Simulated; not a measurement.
**Fermi-contact shifts in Li2CoPO4F**

How far does Co shift the 7Li, 31P and 19F resonances of Li2CoPO4F at 330 K?

Calculated with an electronic-structure code; DFT, PBEsol+U, plane-wave PAW, default files (PAW set soft_2), collinear spin, scalar-relativistic.

**1. Starting point**

The cell holds 18 atoms: 2 Co, 2 P, 2 F, 8 O and 4 Li. Its edges and angles: a = 5.338 Å, b = 5.358 Å, c = 7.488 Å, α = 108.5°, β = 108.3°, γ = 94.1°.

The cell is a computed entry of the Materials Project; it need not be the form that is stable at ambient conditions. The atoms were relaxed beforehand at this level of theory at fixed cell, with all moments parallel.

**2. Saturated spin state**

With all Co moments parallel, the spin density at each nucleus is that of the fully magnetised paramagnet. A Hubbard U holds the open shell closer to the ion than the plain functional does, which changes how much spin reaches the ligands.

input.yaml

```yaml
crystal:
  lattice:
    - [5.338332, 0.0, 0.0]
    - [-0.38362, 5.343849, 0.0]
    - [-2.354543, -2.553045, 6.633727]
  atoms:
    - { symbol: Co, position: [0.9971011565, 0.9964136191, 0.5091108845], spin: 3.0 }
    - { symbol: Co, position: [0.006261548, 0.0005174235, 0.0211919949], spin: 3.0 }
    - { symbol: P, position: [0.3508069418, 0.6419576218, 0.7688384705] }
    - { symbol: P, position: [0.6550127673, 0.3621926812, 0.2653302326] }
    - { symbol: F, position: [0.140148709, 0.8800191225, 0.2703645323] }
    - { symbol: F, position: [0.8423486179, 0.131943003, 0.7601427822] }
    - { symbol: O, position: [0.6516975458, 0.7140901817, 0.9050037694] }
    - { symbol: O, position: [0.7012714944, 0.6621306079, 0.396560085] }
    - { symbol: O, position: [0.363020624, 0.2736702909, 0.1069388197] }
    - { symbol: O, position: [0.8425377418, 0.3142361476, 0.1402414087] }
    - { symbol: O, position: [0.1508406334, 0.6750690756, 0.8842694557] }
    - { symbol: O, position: [0.3067366442, 0.3383502813, 0.6429425719] }
    - { symbol: O, position: [0.7054353945, 0.2015843509, 0.4090958535] }
    - { symbol: O, position: [0.3046709945, 0.8293734396, 0.6447342849] }
    - { symbol: Li, position: [0.7864410962, 0.4549061988, 0.6935664741] }
    - { symbol: Li, position: [0.4840761356, 0.929116793, 0.4666125771] }
    - { symbol: Li, position: [0.5235905589, 0.1944807549, 0.8613185396] }
    - { symbol: Li, position: [0.1158833962, 0.5315814067, 0.0951462634] }
magnetization:
  spin_polarized: true
kpoints:
  mp_grid: { grid: [5, 5, 4] }
scf:
  lower_state_search: "off"
  occupations: { method: fermi_dirac, width: 0.02 }
hamiltonian:
  xc: pbesol
  hubbard: [{ species: Co, l: d, u_eff: 3.3 }]
output:
  efg:
    contact_densities: true
    quadrupole_moments_barn: { Co: 0.42, O: -0.02558, Li: -0.0401 }
  forces: false
  write_density: true
  write_potential: true
  elf: true
  volumetric_format: npy
```

The run is started by

```sh
> dft run input.yaml --threads 4 --pin off --max-ram 16384MiB --backend cpu --events-out ev --progress --plain --runs-dir out
```

Numbers of over 12 decimals in the logs are rounded to 6 here.

The program printed:

```text
[a pick of lines, long numbers rounded; other set-up, energy and force rows are left out]
Functional definition: PBEsol
Crystal: 18 atoms, lattice volume = 189.242 Å³
Basis set: ecut = 420 eV, 3687 PW (Γ)
Symmetry: 1 space group operations
Magnetic group: BNS 1.1 (UNI 1), of the structure as read, at distance tolerance 5.7e-5 Å
k-points: 51 of 100 (time reversal used)
Functional: x = pbesol(κ = 0.804, μ = 0.123457), c = pbesol(β = 0.046)
SCF iter   1: F=—  HF=-18623.714879 eV  |F-HF|=—  |Δ(HF+E_count)|=         —  Δρ=3.82e-1 (↑1.53e-1 ↓3.82e-1)  dr2=4.46e2  dr2_m=3.23e1  M=1.192 μB ∫|m|=1.199 μB  β_m=0.30  ethr=3.10e-3  ⟨swp⟩=6.8  Hψ=36104  notcnv=0  defer=264
preconditioner: auto → Kerker (q_TF=auto, 2.522 Å⁻¹)  [metal: Δε(μ)=0.001 eV  Ē_g=16.252 eV  σ=0.020 eV  W_gap=0.01  n_scr=42 (ndim 8)  ℏωp=26.2 eV  f_vac=0.011  D(μ)=15.60/eV (n_scr^D=192)]
SCF iter   2: F=—  HF=-18577.554599 eV  |F-HF|=—  |Δ(HF+E_count)|=    4.62e1  Δρ=7.44e-2 (↑6.97e-2 ↓7.44e-2)  dr2=1.78e1  dr2_m=5.66e-1  M=6.000 μB ∫|m|=6.026 μB  β_m=0.30  ethr=3.10e-3  ⟨swp⟩=4.0  Hψ=21477  notcnv=0  defer=1276
SCF iter   3: F=—  HF=-18574.515163 eV  |F-HF|=—  |Δ(HF+E_count)|=    3.04e0  Δρ=4.96e-2 (↑3.62e-2 ↓4.96e-2)  dr2=7.00e0  dr2_m=6.17e-1  M=6.000 μB ∫|m|=6.029 μB  β_m=0.30  ethr=3.10e-3  ⟨swp⟩=2.5  Hψ=16160  notcnv=0  defer=1513
SCF iter   4: F=—  HF=-18574.641745 eV  |F-HF|=—  |Δ(HF+E_count)|=   1.27e-1  Δρ=3.35e-2 (↑2.17e-2 ↓3.35e-2)  dr2=3.43e0  dr2_m=2.91e-1  M=6.000 μB ∫|m|=6.035 μB  β_m=0.57  ethr=3.10e-3  ⟨swp⟩=2.0  Hψ=12983  notcnv=0  defer=1553
SCF iter   5: F=—  HF=-18575.865792 eV  |F-HF|=—  |Δ(HF+E_count)|=    1.22e0  Δρ=1.69e-2 (↑8.54e-3 ↓1.69e-2)  dr2=8.22e-1  dr2_m=5.02e-2  M=6.000 μB ∫|m|=6.063 μB  β_m=0.68  ethr=2.91e-3  ⟨swp⟩=3.4  Hψ=14476  notcnv=0  defer=1547
SCF iter   6: F=—  HF=-18575.962038 eV  |F-HF|=—  |Δ(HF+E_count)|=   9.62e-2  Δρ=4.65e-3 (↑4.10e-3 ↓4.65e-3)  dr2=1.49e-1  dr2_m=1.11e-2  M=6.000 μB ∫|m|=6.058 μB  β_m=0.78  ethr=6.96e-4  ⟨swp⟩=3.0  Hψ=15355  notcnv=0  defer=1551
SCF iter   7: F=—  HF=-18575.953567 eV  |F-HF|=—  |Δ(HF+E_count)|=   8.47e-3  Δρ=3.28e-3 (↑2.72e-3 ↓3.28e-3)  dr2=7.74e-2  dr2_m=1.49e-3  M=6.000 μB ∫|m|=6.055 μB  β_m=0.79  ethr=1.26e-4  ⟨swp⟩=3.0  Hψ=14319  notcnv=0  defer=1551
SCF iter   8: F=—  HF=-18575.955086 eV  |F-HF|=—  |Δ(HF+E_count)|=   1.52e-3  Δρ=2.12e-3 (↑1.45e-3 ↓2.12e-3)  dr2=3.70e-2  dr2_m=7.82e-4  M=6.000 μB ∫|m|=6.052 μB  β_m=0.89  ethr=6.56e-5  ⟨swp⟩=2.8  Hψ=13173  notcnv=0  defer=1551
SCF iter   9: F=—  HF=-18575.962755 eV  |F-HF|=—  |Δ(HF+E_count)|=   7.67e-3  Δρ=1.17e-3 (↑5.09e-4 ↓1.17e-3)  dr2=6.15e-3  dr2_m=4.28e-4  M=6.000 μB ∫|m|=6.053 μB  β_m=0.95  ethr=3.13e-5  ⟨swp⟩=3.0  Hψ=11322  notcnv=0  defer=1551
SCF iter  10: F=—  HF=-18575.966740 eV  |F-HF|=—  |Δ(HF+E_count)|=   3.98e-3  Δρ=1.08e-3 (↑7.07e-4 ↓1.08e-3)  dr2=3.26e-3  dr2_m=3.03e-4  M=6.000 μB ∫|m|=6.054 μB  β_m=0.97  ethr=5.21e-6  ⟨swp⟩=2.3  Hψ=14474  notcnv=0  defer=1549
[...]
SCF iter  27: F=—  HF=-18575.977122 eV  |F-HF|=—  |Δ(HF+E_count)|=   4.29e-5  Δρ=3.68e-5 (↑7.34e-6 ↓3.68e-5)  dr2=8.73e-7  dr2_m=5.40e-7  M=6.000 μB ∫|m|=6.057 μB  β_m=0.69  ethr=9.73e-10  ⟨swp⟩=3.0  Hψ=15637  notcnv=0  defer=1544
SCF iter  28: F=—  HF=-18575.977197 eV  |F-HF|=—  |Δ(HF+E_count)|=   7.48e-5  Δρ=2.50e-5 (↑4.96e-6 ↓2.50e-5)  dr2=5.95e-7  dr2_m=2.47e-7  M=6.000 μB ∫|m|=6.057 μB  β_m=1.00  ethr=7.40e-10  ⟨swp⟩=3.4  Hψ=18752  notcnv=0  defer=1544
SCF iter  29: F=—  HF=-18575.977209 eV  |F-HF|=—  |Δ(HF+E_count)|=   1.21e-5  Δρ=2.31e-5 (↑6.10e-6 ↓2.31e-5)  dr2=5.12e-7  dr2_m=1.98e-7  M=6.000 μB ∫|m|=6.057 μB  β_m=1.00  ethr=5.04e-10  ⟨swp⟩=3.0  Hψ=14829  notcnv=0  defer=1544
SCF iter  30: F=—  HF=-18575.977221 eV  |F-HF|=—  |Δ(HF+E_count)|=   1.18e-5  Δρ=1.83e-5 (↑6.50e-6 ↓1.83e-5)  dr2=4.27e-7  dr2_m=1.19e-7  M=6.000 μB ∫|m|=6.057 μB  β_m=1.00  ethr=4.34e-10  ⟨swp⟩=3.1  Hψ=18050  notcnv=0  defer=1544
SCF iter  31: F=—  HF=-18575.977227 eV  |F-HF|=—  |Δ(HF+E_count)|=   6.69e-6  Δρ=1.52e-5 (↑7.39e-6 ↓1.52e-5)  dr2=3.59e-7  dr2_m=7.19e-8  M=6.000 μB ∫|m|=6.057 μB  β_m=1.00  ethr=3.62e-10  ⟨swp⟩=3.1  Hψ=16195  notcnv=0  defer=1544
SCF iter  32: F=—  HF=-18575.977229 eV  |F-HF|=—  |Δ(HF+E_count)|=   1.21e-6  Δρ=1.06e-5 (↑6.18e-6 ↓1.06e-5)  dr2=2.75e-7  dr2_m=3.09e-8  M=6.000 μB ∫|m|=6.057 μB  β_m=1.00  ethr=3.05e-10  ⟨swp⟩=2.1  Hψ=12686  notcnv=0  defer=1544
SCF iter  33: F=—  HF=-18575.977229 eV  |F-HF|=—  |Δ(HF+E_count)|=   7.20e-7  Δρ=9.64e-6 (↑7.97e-6 ↓9.64e-6)  dr2=3.00e-7  dr2_m=1.41e-8  M=6.000 μB ∫|m|=6.057 μB  β_m=0.91  ethr=2.33e-10  ⟨swp⟩=2.0  Hψ=12668  notcnv=0  defer=1544
iter 34 met the thresholds in force, and the SCF goes on: an eigenvalue changes by 0.073 meV, over its tolerance of 0.071 meV (output.eigenvalues, Limitations)
SCF iter  34: F=-18575.977230 eV  HF=-18575.977230 eV  |F-HF|=1.76e-8  |Δ(HF+E_count)|=   2.33e-7  Δρ=4.89e-6 (↑1.23e-6 ↓4.89e-6)  dr2=4.84e-8  dr2_m=9.01e-9  M=6.000 μB ∫|m|=6.057 μB  β_m=0.96  ethr=8.47e-11  ⟨swp⟩=13.1  Hψ=46284  notcnv=0
SCF iter  35: F=-18575.977230 eV  HF=-18575.977230 eV  |F-HF|=7.28e-12  |Δ(HF+E_count)|=   1.67e-7  Δρ=3.93e-6 (↑1.79e-6 ↓3.93e-6)  dr2=3.58e-8  dr2_m=5.01e-9  M=6.000 μB ∫|m|=6.057 μB  ethr=4.10e-11  ⟨swp⟩=1.1  Hψ=21453  notcnv=0
[...]
Free energy (F): -18575.977230 eV
Fermi energy:    6.488898 eV
--- PAW observables at the nuclei: V_zz in 10²¹ V/m², potentials from the cell's mean, atoms counted from 1 ---
  atom   1  Co V_zz =    -9.708827   η = 0.9408   by run symmetry: allowed   C_q = -98.5985 MHz
            electrostatic potential = -3379.630703 V   contact ρ = 114419.741351 e/Å³   contact ρ_s (e/Å³): all electrons -3.057732, valence +4.088295
  atom   2  Co V_zz =   +10.227569   η = 0.7542   by run symmetry: allowed   C_q = +103.8666 MHz
            electrostatic potential = -3379.595865 V   contact ρ = 114419.632477 e/Å³   contact ρ_s (e/Å³): all electrons -3.009733, valence +4.140703
  atom   3  P  V_zz =    +1.122273   η = 0.0928   by run symmetry: allowed
            electrostatic potential = -1489.041063 V   contact ρ = 15950.019672 e/Å³   contact ρ_s (e/Å³): all electrons +0.261126, valence +0.256399
  atom   4  P  V_zz =    +0.568641   η = 0.6177   by run symmetry: allowed
            electrostatic potential = -1488.963053 V   contact ρ = 15949.916569 e/Å³   contact ρ_s (e/Å³): all electrons +0.268325, valence +0.263704
  atom   5  F  V_zz =    +5.512099   η = 0.9038   by run symmetry: allowed
            electrostatic potential = -736.355569 V   contact ρ = 3108.700072 e/Å³   contact ρ_s (e/Å³): all electrons +0.746176, valence +0.901233
  atom   6  F  V_zz =    -4.506407   η = 0.6039   by run symmetry: allowed
            electrostatic potential = -736.441970 V   contact ρ = 3109.276164 e/Å³   contact ρ_s (e/Å³): all electrons +0.603437, valence +0.728325
  atom   7  O  V_zz =    +9.182176   η = 0.0759   by run symmetry: allowed   C_q = -5.6794 MHz
            electrostatic potential = -620.157986 V   contact ρ = 2142.603707 e/Å³   contact ρ_s (e/Å³): all electrons +0.554454, valence +0.610200
  atom   8  O  V_zz =    +9.587606   η = 0.2288   by run symmetry: allowed   C_q = -5.9301 MHz
            electrostatic potential = -620.110206 V   contact ρ = 2142.015983 e/Å³   contact ρ_s (e/Å³): all electrons +0.508805, valence +0.573227
  atom   9  O  V_zz =    +9.519189   η = 0.1354   by run symmetry: allowed   C_q = -5.8878 MHz
            electrostatic potential = -620.001973 V   contact ρ = 2142.060541 e/Å³   contact ρ_s (e/Å³): all electrons +0.516804, valence +0.569576
  atom  10  O  V_zz =    +9.472003   η = 0.1715   by run symmetry: allowed   C_q = -5.8586 MHz
            electrostatic potential = -619.991103 V   contact ρ = 2141.858477 e/Å³   contact ρ_s (e/Å³): all electrons +0.457559, valence +0.509089
  atom  11  O  V_zz =    +9.087389   η = 0.1127   by run symmetry: allowed   C_q = -5.6207 MHz
            electrostatic potential = -619.905974 V   contact ρ = 2142.001093 e/Å³   contact ρ_s (e/Å³): all electrons +0.427370, valence +0.473578
  atom  12  O  V_zz =    +9.039713   η = 0.1297   by run symmetry: allowed   C_q = -5.5913 MHz
            electrostatic potential = -620.061914 V   contact ρ = 2142.580705 e/Å³   contact ρ_s (e/Å³): all electrons +0.492515, valence +0.549214
  atom  13  O  V_zz =    +9.528126   η = 0.2134   by run symmetry: allowed   C_q = -5.8934 MHz
            electrostatic potential = -620.000738 V   contact ρ = 2141.874979 e/Å³   contact ρ_s (e/Å³): all electrons +0.479506, valence +0.525676
  atom  14  O  V_zz =    +9.370369   η = 0.0708   by run symmetry: allowed   C_q = -5.7958 MHz
            electrostatic potential = -619.971977 V   contact ρ = 2142.029768 e/Å³   contact ρ_s (e/Å³): all electrons +0.474442, valence +0.517846
  atom  15  Li V_zz =    -0.165053   η = 0.3644   by run symmetry: allowed   C_q = +0.1600 MHz
            electrostatic potential = -168.069238 V   contact ρ = 92.953500 e/Å³   contact ρ_s (e/Å³): all electrons +0.001681, valence +0.001685
  atom  16  Li V_zz =    -0.112065   η = 0.8481   by run symmetry: allowed   C_q = +0.1087 MHz
            electrostatic potential = -168.447470 V   contact ρ = 92.971653 e/Å³   contact ρ_s (e/Å³): all electrons +0.000442, valence +0.000448
  atom  17  Li V_zz =    -0.118920   η = 0.8393   by run symmetry: allowed   C_q = +0.1153 MHz
            electrostatic potential = -167.935414 V   contact ρ = 92.916723 e/Å³   contact ρ_s (e/Å³): all electrons +0.001722, valence +0.001717
  atom  18  Li V_zz =    +0.182921   η = 0.5047   by run symmetry: allowed   C_q = -0.1774 MHz
            electrostatic potential = -168.472751 V   contact ρ = 93.001337 e/Å³   contact ρ_s (e/Å³): all electrons +0.000037, valence +0.000040
--- Band table (eV; the first three rows and the last of 102) ---
  k-point 0 ↑: bands = ["-90.5045", "-90.4715", "-54.3972", "-54.3335", "-53.9329", "-53.9038", "-53.4331", "-53.3697", "-38.0377", "-37.9389", "-37.5883", "-37.5793", "-17.1555", "-16.9065", "-15.6391", "-15.4765", "-13.2929", "-13.1501", "-13.1084", "-12.9727", "-12.9005", "-12.8193", "-3.8674", "-3.3195", "-1.9575", "-1.4055", "-1.3303", "-1.1950", "-0.7345", "-0.4127", "-0.3493", "0.0966", "0.2066", "0.2688", "0. [...]
  k-point 1 ↑: bands = ["-90.5045", "-90.4715", "-54.3972", "-54.3335", "-53.9329", "-53.9038", "-53.4331", "-53.3697", "-38.0377", "-37.9389", "-37.5884", "-37.5792", "-17.1523", "-16.9081", "-15.6218", "-15.5037", "-13.2703", "-13.1525", "-13.1077", "-12.9782", "-12.8998", "-12.8244", "-3.8306", "-3.4675", "-1.7818", "-1.3468", "-1.3144", "-1.2299", "-0.7133", "-0.5534", "-0.5047", "0.1013", "0.2604", "0.3605", "0. [...]
  k-point 2 ↑: bands = ["-90.5044", "-90.4715", "-54.3972", "-54.3335", "-53.9329", "-53.9038", "-53.4331", "-53.3697", "-38.0377", "-37.9389", "-37.5885", "-37.5791", "-17.1491", "-16.9097", "-15.5883", "-15.5470", "-13.2453", "-13.1561", "-13.1067", "-12.9849", "-12.8991", "-12.8295", "-3.7216", "-3.6710", "-1.5039", "-1.4888", "-1.2579", "-1.1827", "-0.7875", "-0.7487", "-0.4126", "-0.0125", "0.2964", "0.3879", "0 [...]
  k-point 50 ↓: bands = ["-87.2560", "-87.2259", "-50.9237", "-50.8822", "-50.7089", "-50.7053", "-50.5599", "-50.5163", "-38.0373", "-37.9385", "-37.5881", "-37.5791", "-17.0112", "-16.7993", "-15.5144", "-15.4113", "-13.2217", "-13.1455", "-13.0808", "-12.9649", "-12.8578", "-12.6778", "-3.2072", "-2.9872", "-1.4235", "-1.0391", "-0.8422", "-0.7828", "-0.5292", "-0.2079", "0.4743", "0.5799", "0.7997", "0.9862", "1. [...]
Occupation matrices written to <dir>
[key lines of the parts left out:]
SCF converged after 35 iterations
Magnetization: 6.0000 μB (62.0000 up, 56.0000 down)
```

Elapsed: 73 s, on 4 threads of Intel Xeon Platinum 8559C (Emerald Rapids), shared host; peak memory 1.6 GiB.

The cell holds 6.00 μB on 2 Co, so S = 1.50. The contact field is B = (2μ₀/3) μB ρ_s, 7.769 T for 1 e/Å³, and A_iso = γB/(2πS) sums over all ions. The valence part leaves out the polarisation of the shells that the files keep in the core (H has none; for Li and Na most or all inner electrons count as valence):

| site | atom | atoms in cell | links to Co | field (T) | valence part (T) | A_iso (MHz) |
| --- | --- | --- | --- | --- | --- | --- |
| Li(1) | 15 | 1 | 4 Co through links of 88 to 95° (4) and 139 to 142° (2) | 0.0131 | 0.0131 | 0.144 |
| Li(2) | 16 | 1 | 4 Co through links of 72 to 80° (2), 82 to 87° (3) and 130 to 133° (2) | 0.00343 | 0.00348 | 0.0379 |
| Li(3) | 17 | 1 | 4 Co through links of 84 to 92° (3), 94° (1), 111° (1) and 150° (1) | 0.0134 | 0.0133 | 0.148 |
| Li(4) | 18 | 1 | 3 Co through links of 83 to 89° (4) and 128° (1) | 2.9e-4 | 3.1e-4 | 0.00318 |
| P(1) | 3 | 1 | 4 Co through links of 133 to 139° (3) and 144° (1) | 2.03 | 1.99 | 23.3 |
| P(2) | 4 | 1 | 4 Co through links of 135 to 140° (4) | 2.08 | 2.05 | 24.0 |
| F(1) | 5 | 1 | bonded to 2 Co at 2.09 Å | 5.80 | 7.00 | 155 |
| F(2) | 6 | 1 | bonded to 2 Co at 2.22 Å | 4.69 | 5.66 | 125 |
| O(1) | 7 | 1 | bonded to 1 Co at 2.10 Å | 4.31 | 4.74 | -16.6 |
| O(2) | 8 | 1 | bonded to 1 Co at 2.05 Å | 3.95 | 4.45 | -15.2 |
| O(3) | 9 | 1 | bonded to 1 Co at 2.10 Å | 4.02 | 4.43 | -15.5 |
| O(4) | 10 | 1 | bonded to 1 Co at 2.03 Å | 3.55 | 3.96 | -13.7 |
| O(5) | 11 | 1 | bonded to 1 Co at 2.06 Å | 3.32 | 3.68 | -12.8 |
| O(6) | 12 | 1 | bonded to 1 Co at 2.11 Å | 3.83 | 4.27 | -14.7 |
| O(7) | 13 | 1 | bonded to 1 Co at 2.06 Å | 3.73 | 4.08 | -14.3 |
| O(8) | 14 | 1 | bonded to 1 Co at 2.07 Å | 3.69 | 4.02 | -14.2 |

Spin density in the bc plane at fractional x = 0.116, with atoms of F and O and Li within 0.2 Å of it.

Ten even steps from '_' (-0.02 × 1e-1 e/Å³) to '@' (7.77 × 1e-1 e/Å³), each cell a mean:
```
....______________________....
______________________________
______________________________
______________________________
______________________________
______________________________
__..__________________________
====..______________________..
****::____________________..==
..--..____________________..--
::..________________________::
______________________________
______________________________
__________________________..__
__________________________::..
__________________________..__
......________________________
::++::______________________..
++%%::____________________..::
@@++..____________________::**
```
Columns run along b (5.4 Å), rows up along c (7.5 Å). Atoms in or near the plane, at fractional coordinates: F at (0.88, 0.27), O at (0.68, 0.88), Li at (0.53, 0.10).

[end of part 1 of 2]

[Logs are printed without paths, hosts, clocks, repeated set-up lines and the standing remarks that a program may print on its own settings, such as how far it seeks lower states.]

[Hosts, paths, dates, database ids (printed as entryN), source tags and the programs' standing remarks are cut or masked in the printed files.]
